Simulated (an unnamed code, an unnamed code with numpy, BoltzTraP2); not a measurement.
# Carriers in MgO (Periclase), part 2 of 2

How do electrons and holes move in MgO (Periclase)? Find the band edges, their curvature and the transport coefficients against doping.

unnamed code; DFT PBEsol, scalar-relativistic, plane waves, PAW.

So far, gap on the ground-state mesh (eV): step 2 (a first look on a coarse mesh) 4.60; step 5 (k-mesh 10×10×10, smearing width 0.01 eV, other band count) 4.60.

The database entry behind the starting cell differs from later determinations by our own check (about 0.1 % long), so it need not match the best structure at ambient conditions.

**6. Transport from the interpolated bands**

The bands are interpolated by star functions and summed on a fine mesh. With rigid bands and one relaxation time τ, the Seebeck coefficient is free of τ and the conductivities scale with it.

This step: DFT PBEsol, scalar-relativistic, plane waves, PAW (unnamed code with numpy post-processing).

This step gave:

- hole density-of-states mass at 300 K: 5.13 m_e, all valleys
- electron density-of-states mass at 300 K: 0.347 m_e, all valleys; rough where light
- gap used: 4.600 eV

Rigid bands, constant relaxation time; rows that the mesh does not resolve are left out; x, y and z agree. Transport, by row, the first 40 of 46 rows:

| T (K) | doping (cm^-3, + holes) | mu - E_VBM (eV) | S x (uV/K) | sigma/tau x (1/(Ω m s)) | kappa_e/tau x (W/(m K s)) | S² sigma/tau x (W/(m K² s)) | R_H, B along z (cm³/C) | Lorenz number (1e-8 V²/K²) | conductivity mass (m_e) | minority/majority carriers | mean S with tau ~ 1/DOS (uV/K) |
| --- | --- | --- | --- | --- | --- | --- | --- | --- | --- | --- | --- |
| 300 | -1.00e21 | 5.475 | -11.8 | 5.64e19 | 4.15e14 | 7.80e9 | -0.00625 | 2.45 | 0.5 | 3.10e-93 | -2.6 |
| 300 | -3.00e20 | 5.032 | -25.1 | 2.04e19 | 1.47e14 | 1.28e10 | -0.0208 | 2.41 | 0.415 | 2.80e-85 | -10.1 |
| 300 | -1.00e20 | 4.817 | -48.2 | 7.42e18 | 5.22e13 | 1.72e10 | -0.0625 | 2.35 | 0.38 | 3.60e-81 | -31.2 |
| 300 | -3.00e19 | 4.695 | -99.3 | 2.36e18 | 1.52e13 | 2.33e10 | -0.208 | 2.14 | 0.358 | 1.30e-78 | -68.3 |
| 300 | -3.00e18 | 4.592 | -265.5 | 2.41e17 | 1.36e12 | 1.70e10 | -2.08 | 1.88 | 0.351 | 7.10e-76 | -224.6 |
| 300 | -1.00e18 | 4.56 | -357.3 | 8.04e16 | 4.46e11 | 1.03e10 | -6.25 | 1.85 | 0.351 | 7.30e-75 | -314.8 |
| 300 | -1.00e17 | 4.499 | -554.4 | 8.04e15 | 4.43e10 | 2.47e9 | -62.5 | 1.84 | 0.351 | 7.80e-73 | -511.1 |
| 300 | 1.00e17 | 0.2063 | 906.3 | 1.25e15 | 6.92e9 | 1.03e9 | 81.3 | 1.84 | 2.25 | 7.80e-73 | 859.9 |
| 300 | 1.00e18 | 0.1467 | 707.9 | 1.25e16 | 6.92e10 | 6.27e9 | 8.13 | 1.84 | 2.25 | 7.80e-75 | 661.5 |
| 300 | 3.00e18 | 0.1183 | 613.3 | 3.76e16 | 2.08e11 | 1.41e10 | 2.71 | 1.84 | 2.25 | 8.70e-76 | 566.9 |
| 300 | 1.00e19 | 0.0869 | 509.7 | 1.25e17 | 6.93e11 | 3.25e10 | 0.813 | 1.84 | 2.25 | 7.70e-77 | 463.5 |
| 300 | 3.00e19 | 0.0579 | 415.5 | 3.76e17 | 2.08e12 | 6.49e10 | 0.271 | 1.85 | 2.25 | 8.40e-78 | 369.7 |
| 300 | 1.00e20 | 0.0247 | 313.3 | 1.25e18 | 7.02e12 | 1.23e11 | 0.0809 | 1.87 | 2.25 | 7.00e-79 | 268.8 |
| 300 | 3.00e20 | -0.0096 | 223.2 | 3.76e18 | 2.16e13 | 1.87e11 | 0.0267 | 1.92 | 2.25 | 6.20e-80 | 181.7 |
| 300 | 1.00e21 | -0.0606 | 134.3 | 1.25e19 | 7.70e13 | 2.25e11 | 0.00789 | 2.06 | 2.26 | 2.60e-81 | 99.1 |
| 600 | -1.00e21 | 5.471 | -24.3 | 5.64e19 | 8.17e14 | 3.32e10 | -0.00624 | 2.42 | 0.5 | 9.40e-47 | -7.1 |
| 600 | -3.00e20 | 5.027 | -49.1 | 2.02e19 | 2.82e14 | 4.88e10 | -0.0208 | 2.33 | 0.418 | 1.70e-42 | -23.5 |
| 600 | -1.00e20 | 4.806 | -92.9 | 7.33e18 | 9.55e13 | 6.33e10 | -0.0625 | 2.17 | 0.385 | 3.60e-40 | -61.2 |
| 600 | -3.00e19 | 4.672 | -167.9 | 2.30e18 | 2.73e13 | 6.48e10 | -0.208 | 1.98 | 0.368 | 1.60e-38 | -127.6 |
| 600 | -1.00e19 | 4.592 | -252.6 | 7.78e17 | 8.80e12 | 4.96e10 | -0.624 | 1.89 | 0.362 | 2.30e-37 | -208.3 |
| 600 | -3.00e18 | 4.521 | -352.6 | 2.34e17 | 2.60e12 | 2.92e10 | -2.08 | 1.85 | 0.361 | 3.00e-36 | -306.8 |
| 600 | -1.00e18 | 4.462 | -446.2 | 7.82e16 | 8.62e11 | 1.56e10 | -6.25 | 1.84 | 0.36 | 2.80e-35 | -400 |
| 600 | -1.00e17 | 4.342 | -644.2 | 7.83e15 | 8.60e10 | 3.25e9 | -62.5 | 1.83 | 0.36 | 2.90e-33 | -597.7 |
| 600 | 1.00e17 | 0.4681 | 997.4 | 1.23e15 | 1.39e10 | 1.23e9 | 77.9 | 1.88 | 2.29 | 2.90e-33 | 947.8 |
| 600 | 1.00e18 | 0.349 | 799 | 1.23e16 | 1.39e11 | 7.86e9 | 7.79 | 1.88 | 2.29 | 2.90e-35 | 749.4 |
| 600 | 3.00e18 | 0.2922 | 704.3 | 3.69e16 | 4.17e11 | 1.83e10 | 2.6 | 1.88 | 2.29 | 3.20e-36 | 654.7 |
| 600 | 1.00e19 | 0.2298 | 600.6 | 1.23e17 | 1.39e12 | 4.44e10 | 0.779 | 1.88 | 2.29 | 2.90e-37 | 551.1 |
| 600 | 3.00e19 | 0.1726 | 506.2 | 3.69e17 | 4.18e12 | 9.46e10 | 0.26 | 1.89 | 2.29 | 3.20e-38 | 456.7 |
| 600 | 1.00e20 | 0.1089 | 403.1 | 1.23e18 | 1.40e13 | 2.00e11 | 0.0778 | 1.89 | 2.29 | 2.80e-39 | 353.9 |
| 600 | 3.00e20 | 0.048 | 310.3 | 3.69e18 | 4.23e13 | 3.55e11 | 0.0258 | 1.91 | 2.29 | 2.80e-40 | 261.9 |
| 600 | 1.00e21 | -0.0283 | 212.9 | 1.22e19 | 1.45e14 | 5.54e11 | 0.00767 | 1.98 | 2.31 | 2.00e-41 | 166.9 |
| 900 | -3.00e20 | 5.017 | -72.4 | 2.00e19 | 4.01e14 | 1.05e11 | -0.0209 | 2.23 | 0.423 | 4.40e-28 | -38.2 |
| 900 | -1.00e20 | 4.788 | -130 | 7.19e18 | 1.33e14 | 1.21e11 | -0.0626 | 2.06 | 0.392 | 2.50e-26 | -89.1 |
| 900 | -3.00e19 | 4.634 | -215.5 | 2.24e18 | 3.86e13 | 1.04e11 | -0.209 | 1.92 | 0.378 | 6.10e-25 | -169.8 |
| 900 | -1.00e19 | 4.531 | -304.2 | 7.54e17 | 1.26e13 | 6.98e10 | -0.626 | 1.86 | 0.374 | 6.90e-24 | -256.4 |
| 900 | -3.00e18 | 4.431 | -405.9 | 2.27e17 | 3.77e12 | 3.74e10 | -2.09 | 1.84 | 0.372 | 8.40e-23 | -357.1 |
| 900 | -1.00e18 | 4.344 | -499.9 | 7.58e16 | 1.25e12 | 1.90e10 | -6.26 | 1.83 | 0.372 | 7.70e-22 | -451 |
| 900 | -1.00e17 | 4.164 | -698.1 | 7.59e15 | 1.25e11 | 3.70e9 | -62.6 | 1.83 | 0.371 | 7.80e-20 | -649 |
| 900 | 1.00e17 | 0.7519 | 1054 | 1.20e15 | 2.07e10 | 1.34e9 | 74.9 | 1.91 | 2.34 | 7.80e-20 | 999.1 |
| 900 | 1.00e18 | 0.5733 | 855.3 | 1.20e16 | 2.07e11 | 8.81e9 | 7.49 | 1.91 | 2.34 | 7.80e-22 | 800.7 |

Mean of the diagonal. Table of Seebeck coefficient by p-type doping:

| p-type doping (cm^-3) | 300 K (μV/K) | 600 K (μV/K) | 900 K (μV/K) |
| --- | --- | --- | --- |
| 1.0e17 | 906 | 997 | 1054 |
| 1.0e18 | 708 | 799 | 855 |
| 3.0e18 | 613 | 704 | 761 |
| 1.0e19 | 510 | 601 | 657 |
| 3.0e19 | 416 | 506 | 562 |
| 1.0e20 | 313 | 403 | 459 |
| 3.0e20 | 223 | 310 | 366 |
| 1.0e21 | 134 | 213 | 266 |

Density of states against energy, zero at the valence-band maximum; read off at these points:

| energy (eV) | density of states (states/eV/cell) |
| --- | --- |
| -1.500 | 1.62 |
| -1.250 | 2.52 |
| -1.000 | 2.69 |
| -0.750 | 2.87 |
| -0.700 | 2.90 |
| -0.500 | 1.65 |
| -0.250 | 0.888 |
| 0.000 | 0.099 |
| 0.250 | 0 |
| 0.500 | 0 |
| 0.750 | 0 |
| 1.000 | 0 |
| 1.250 | 0 |
| 1.500 | 0 |
| 1.750 | 0 |
| 2.000 | 0 |
| 2.250 | 0 |
| 2.500 | 0 |
| 2.750 | 0 |
| 3.000 | 0 |
| 3.250 | 0 |
| 3.500 | 0 |
| 3.750 | 0 |
| 4.000 | 0 |
| 4.250 | 0 |
| 4.500 | 0 |
| 4.750 | 0.0110 |
| 5.000 | 0.02 |
| 5.250 | 0.0308 |
| 5.500 | 0.04 |
| 5.750 | 0.0477 |
| 6.000 | 0.061 |

Settings: bands on 24×24×24 points, 2526 star functions (5 a point), sums on 120×120×120; no shift of the gap.

The thermal density-of-states mass of electrons, 0.35 mₑ, agrees with 0.34 mₑ from the curvature and the valley count.

**7. BoltzTraP2**

A public code on the same bands checks the own sums.

This step: DFT PBEsol, scalar-relativistic, plane waves, PAW; rigid bands, constant relaxation time (BoltzTraP2 26.3.1).

Run with:

```bash
$ btp2 -vv -n 4 interpolate -m 8 -e -0.15 -E 0.15 boltztrap.boltztrap
$ btp2 -vv -n 4 integrate interpolation.bt2 250:800:250
```

Numbers of over 12 decimals in the logs are rounded to 6 here.

What it wrote:

```text
[... loader messages cut ...]
INFO    │ successfully loaded a VASP calculation
INFO    │ Fermi energy: 0.377423
INFO    │ Number of independent second-order linear response tensors: 1
INFO    │ Nvalence (before BANDANA) = 16.0
INFO    │ BANDANA output
INFO    │ 5 0.121798 0.292894 True
INFO    │ 6 0.179682 0.292894 True
INFO    │ 7 0.227331 0.292894 True
INFO    │ 8 0.461951 0.714926 True
INFO    │ Nvalence (after BANDANA chops off low and high lying bands) = 6.0
INFO    │ there are 413 irreducible k points in the input
INFO    │ 3304 irreducible k points have been requested
INFO    │ 48 unique rotations
INFO    │ 158592 total k points in the sphere
INFO    │ 3742 irreducible k points have been generated
INFO    │ the interpolation took 2.16 s
INFO    │ about to save the results to <dir>
INFO    │ saving the results took 0.172 s
INFO    │ successfully loaded a BT2 calculation
INFO    │ Fermi energy: 0.377423
INFO    │ sucessfully loaded interpolation.bt2
INFO    │ rebuilding the bands took 1.26 s
INFO    │ computing the DOS took 0.715 s
INFO    │ smoothing the DOS took 0.000709 s
INFO    │ Temperatures: [250. 500. 750.]
INFO    │ Fermi level from DFT: 0.377423
INFO    │ Refined Fermi level: 0.377524
INFO    │ Intrinsic chemical potential for each T: [0.3775237 0.3775237 0.3775237]
INFO    │ Chemical potentials: [0.14382819 0.14422395 0.14461971 ... 0.69155822 0.69195398 0.69234973]
INFO    │ computing the FD moments took 0.511 s
INFO    │ trace output file: interpolation.trace
INFO    │ conductivity/seebeck output file: interpolation.condtens
INFO    │ Hall coefficient output file: interpolation.halltens
INFO    │ JSON output file: interpolation.btj
```

The job ended after 8.5 s (4 threads of Arm Neoverse V2, shared host; peak memory 0.78 GiB; 10 s of CPU time).

Resolved: 1.6 or more steps of the interpolation mesh to the thermal or Fermi wavevector, and some 400 points in the thermal shell; interpolated between the rows of .condtens and .halltens to the stated doping; x, y and z agree. Transport, by row:

| T (K) | doping (cm^-3, + holes) | mu - E_VBM (eV) | S x (uV/K) | sigma/tau x (1/(Ω m s)) | kappa_e/tau x (W/(m K s)) | R_H xyz, B along z (cm³/C) | resolved by the mesh |
| --- | --- | --- | --- | --- | --- | --- | --- |
| 250 | -1.00e21 | 5.475 | -9.3 | 5.36e19 | 3.73e14 | -0.00658 | yes |
| 250 | -3.00e20 | 5.033 | -22.5 | 2.17e19 | 1.14e14 | -0.0196 | no |
| 250 | -1.00e20 | 4.819 | -49 | 7.49e18 | 4.29e13 | -0.062 | no |
| 250 | -3.00e19 | 4.696 | -79.6 | 2.43e18 | 1.27e13 | -0.202 | no |
| 250 | -1.00e19 | 4.641 | -156.7 | 8.26e17 | 3.97e12 | -0.606 | no |
| 250 | -1.00e18 | 4.574 | -337.4 | 8.07e16 | 3.91e11 | -6.24 | no |
| 250 | 1.00e18 | 0.1166 | 684 | 1.24e16 | 5.77e10 | 8.04 | yes |
| 250 | 1.00e19 | 0.0667 | 486 | 1.24e17 | 5.80e11 | 0.804 | yes |
| 250 | 3.00e19 | 0.0423 | 392.1 | 3.71e17 | 1.75e12 | 0.268 | yes |
| 250 | 1.00e20 | 0.014 | 290.7 | 1.24e18 | 5.88e12 | 0.0805 | yes |
| 250 | 3.00e20 | -0.0163 | 202.1 | 3.74e18 | 1.82e13 | 0.0267 | yes |
| 250 | 1.00e21 | -0.064 | 117.2 | 1.25e19 | 6.57e13 | 0.00795 | yes |
| 500 | -1.00e21 | 5.472 | -20.6 | 5.64e19 | 6.88e14 | -0.00623 | yes |
| 500 | -3.00e20 | 5.029 | -40.7 | 2.04e19 | 2.37e14 | -0.0207 | yes |
| 500 | -1.00e20 | 4.811 | -80.6 | 7.35e18 | 8.16e13 | -0.0626 | yes |
| 500 | -3.00e19 | 4.681 | -145.9 | 2.33e18 | 2.35e13 | -0.208 | no |
| 500 | -1.00e19 | 4.609 | -229.5 | 7.95e17 | 7.36e12 | -0.616 | yes |
| 500 | -1.00e18 | 4.498 | -422.8 | 7.99e16 | 7.15e11 | -6.17 | yes |
| 500 | 1.00e18 | 0.2788 | 774.6 | 1.23e16 | 1.14e11 | 7.85 | yes |
| 500 | 1.00e19 | 0.1793 | 576.5 | 1.23e17 | 1.16e12 | 0.784 | yes |
| 500 | 3.00e19 | 0.1316 | 482.1 | 3.70e17 | 3.47e12 | 0.261 | yes |
| 500 | 1.00e20 | 0.0781 | 379.2 | 1.23e18 | 1.16e13 | 0.0783 | yes |
| 500 | 3.00e20 | 0.0261 | 286.9 | 3.70e18 | 3.54e13 | 0.026 | yes |
| 500 | 1.00e21 | -0.0413 | 191.2 | 1.23e19 | 1.22e14 | 0.00773 | yes |
| 750 | -1.00e21 | 5.468 | -30.3 | 5.64e19 | 1.01e15 | -0.00623 | yes |
| 750 | -3.00e20 | 5.022 | -60.9 | 2.02e19 | 3.44e14 | -0.0208 | yes |
| 750 | -1.00e20 | 4.798 | -113.1 | 7.26e18 | 1.15e14 | -0.0626 | yes |
| 750 | -3.00e19 | 4.655 | -192.9 | 2.27e18 | 3.33e13 | -0.208 | yes |
| 750 | -1.00e19 | 4.564 | -280.1 | 7.69e17 | 1.08e13 | -0.623 | yes |
| 750 | -1.00e18 | 4.405 | -475.1 | 7.74e16 | 1.06e12 | -6.22 | yes |
| 750 | 1.00e18 | 0.4591 | 829.6 | 1.22e16 | 1.70e11 | 7.62 | yes |
| 750 | 1.00e19 | 0.3101 | 631.6 | 1.22e17 | 1.73e12 | 0.761 | yes |
| 750 | 3.00e19 | 0.2387 | 537.1 | 3.64e17 | 5.19e12 | 0.254 | yes |
| 750 | 1.00e20 | 0.1596 | 433.8 | 1.22e18 | 1.74e13 | 0.076 | yes |
| 750 | 3.00e20 | 0.085 | 340.6 | 3.64e18 | 5.24e13 | 0.0253 | yes |
| 750 | 1.00e21 | -0.0051 | 241.6 | 1.21e19 | 1.78e14 | 0.00751 | yes |

**8. Transport again, with the gap or the interpolation changed, star functions 2526, stars per point 5**

A gap that is too small overstates the minority carriers when hot, so the conduction bands are shifted up rigidly.

This step: DFT PBEsol, scalar-relativistic, plane waves, PAW (unnamed code with numpy post-processing).

This step gave:

```yaml
gap_used: 7.83 eV
```

Mean of the diagonal. The Seebeck coefficient by n-type doping:

| n-type doping (cm^-3) | 300 K (μV/K) | 600 K (μV/K) | 900 K (μV/K) |
| --- | --- | --- | --- |
| 1.0e17 | -554 | -644 | -698 |
| 1.0e18 | -357 | -446 | -500 |
| 3.0e18 | -266 | -353 | -406 |
| 1.0e19 | - | -253 | -304 |
| 3.0e19 | -99.3 | -168 | -216 |
| 1.0e20 | -48.2 | -92.9 | -130 |
| 3.0e20 | -25.1 | -49.1 | -72.4 |
| 1.0e21 | -11.8 | -24.3 | - |

Mean of the diagonal. The Seebeck coefficient by p-type doping:

(Unchanged from step 6.)

Settings: bands on 24×24×24 points, 2526 star functions (5 a point), sums on 120×120×120; conduction bands shifted by 3.23 eV, to a gap of 7.83 eV (a typed value near the measured gaps).

For p-type 1e18 cm⁻³ at 900 K the Seebeck coefficient goes from 855 to 855 µV/K.

**9. Transport again, with the gap or the interpolation changed, star functions 558, stars per point 1**

Another number of star functions tests whether the interpolation has settled.

Numbers from this step:

```
hole density-of-states mass at 300 K : 5.14 m_e, all valleys
gap used                             : 4.600 eV
```

Settings: bands on 24×24×24 points, 558 star functions (1 a point), sums on 81×81×81; no shift of the gap.

For p-type 1e18 cm⁻³ at 900 K the Seebeck coefficient goes from 855 to 855 µV/K.

**10. Outcome**

```json
{
  "gap": "4.600 eV, direct",
  "valence-band maximum": "Γ",
  "conduction-band minimum": "Γ",
  "electron masses (mₑ)": "0.34, 0.34, 0.34",
  "hole masses along [100], from the top branch down (mₑ)": "2.09, 2.09, 0.381",
  "hole masses along [111], from the top branch down (mₑ)": "3.61, 3.61, 0.33",
  "Seebeck coefficient at 300 K, p-type 1e19 cm⁻³ (x, y, z)": "510, 510, 510 µV/K"
}
```

What this shows: MgO (Periclase) has a direct gap of 4.60 eV at this level, from Γ to Γ, with conductivity masses of 0.34 mₑ (from the curvature) for electrons and 2.2 mₑ (thermal average) for holes. The conduction valley is nearly isotropic. The valence top is 3-fold degenerate, so holes have several branches whose masses depend on direction. At 1e20 cm⁻³ and 300 K the power factor over τ is larger for holes, by a factor of 7.2; equal relaxation times are assumed, which favours heavy bands. Between 1e17 and 1e18 cm⁻³ the Seebeck coefficient of holes falls by 198 µV/K, the (k/e) ln 10 = 198 µV/K a decade of a non-degenerate gas. Semilocal functionals usually give gaps that are too small, and light masses that are too light along with them. Without spin–orbit coupling the valence top is threefold; the coupling would split off one band and change the heavy-hole masses. Heavy hole masses rest on level differences of a few meV, which the changing plane-wave count disturbs at this cutoff; they can be off by a quarter.

Calculation against experiment:

| quantity | measured | PBEsol |
| --- | --- | --- |
| band gap (least gap) (eV) | 7.83 | 4.60 (-3.23 eV) |

Measured values from arxiv:0908.1581 (2009).

How well it matches: The band gap is off by -3.23 eV: a clear miss. Local and semilocal functionals usually give gaps below the measured ones. Zero-point and thermal motion shift the measured gap.

[Launcher and loader lines and one remark on files are left out of these logs.]

[Logs are printed without paths, hosts, clocks, repeated set-up lines and the standing remarks that a program may print on its own settings, such as how far it seeks lower states.]

[Hosts, paths, dates, database ids (printed as entryN), source tags and the programs' standing remarks are cut or masked in the printed files.]
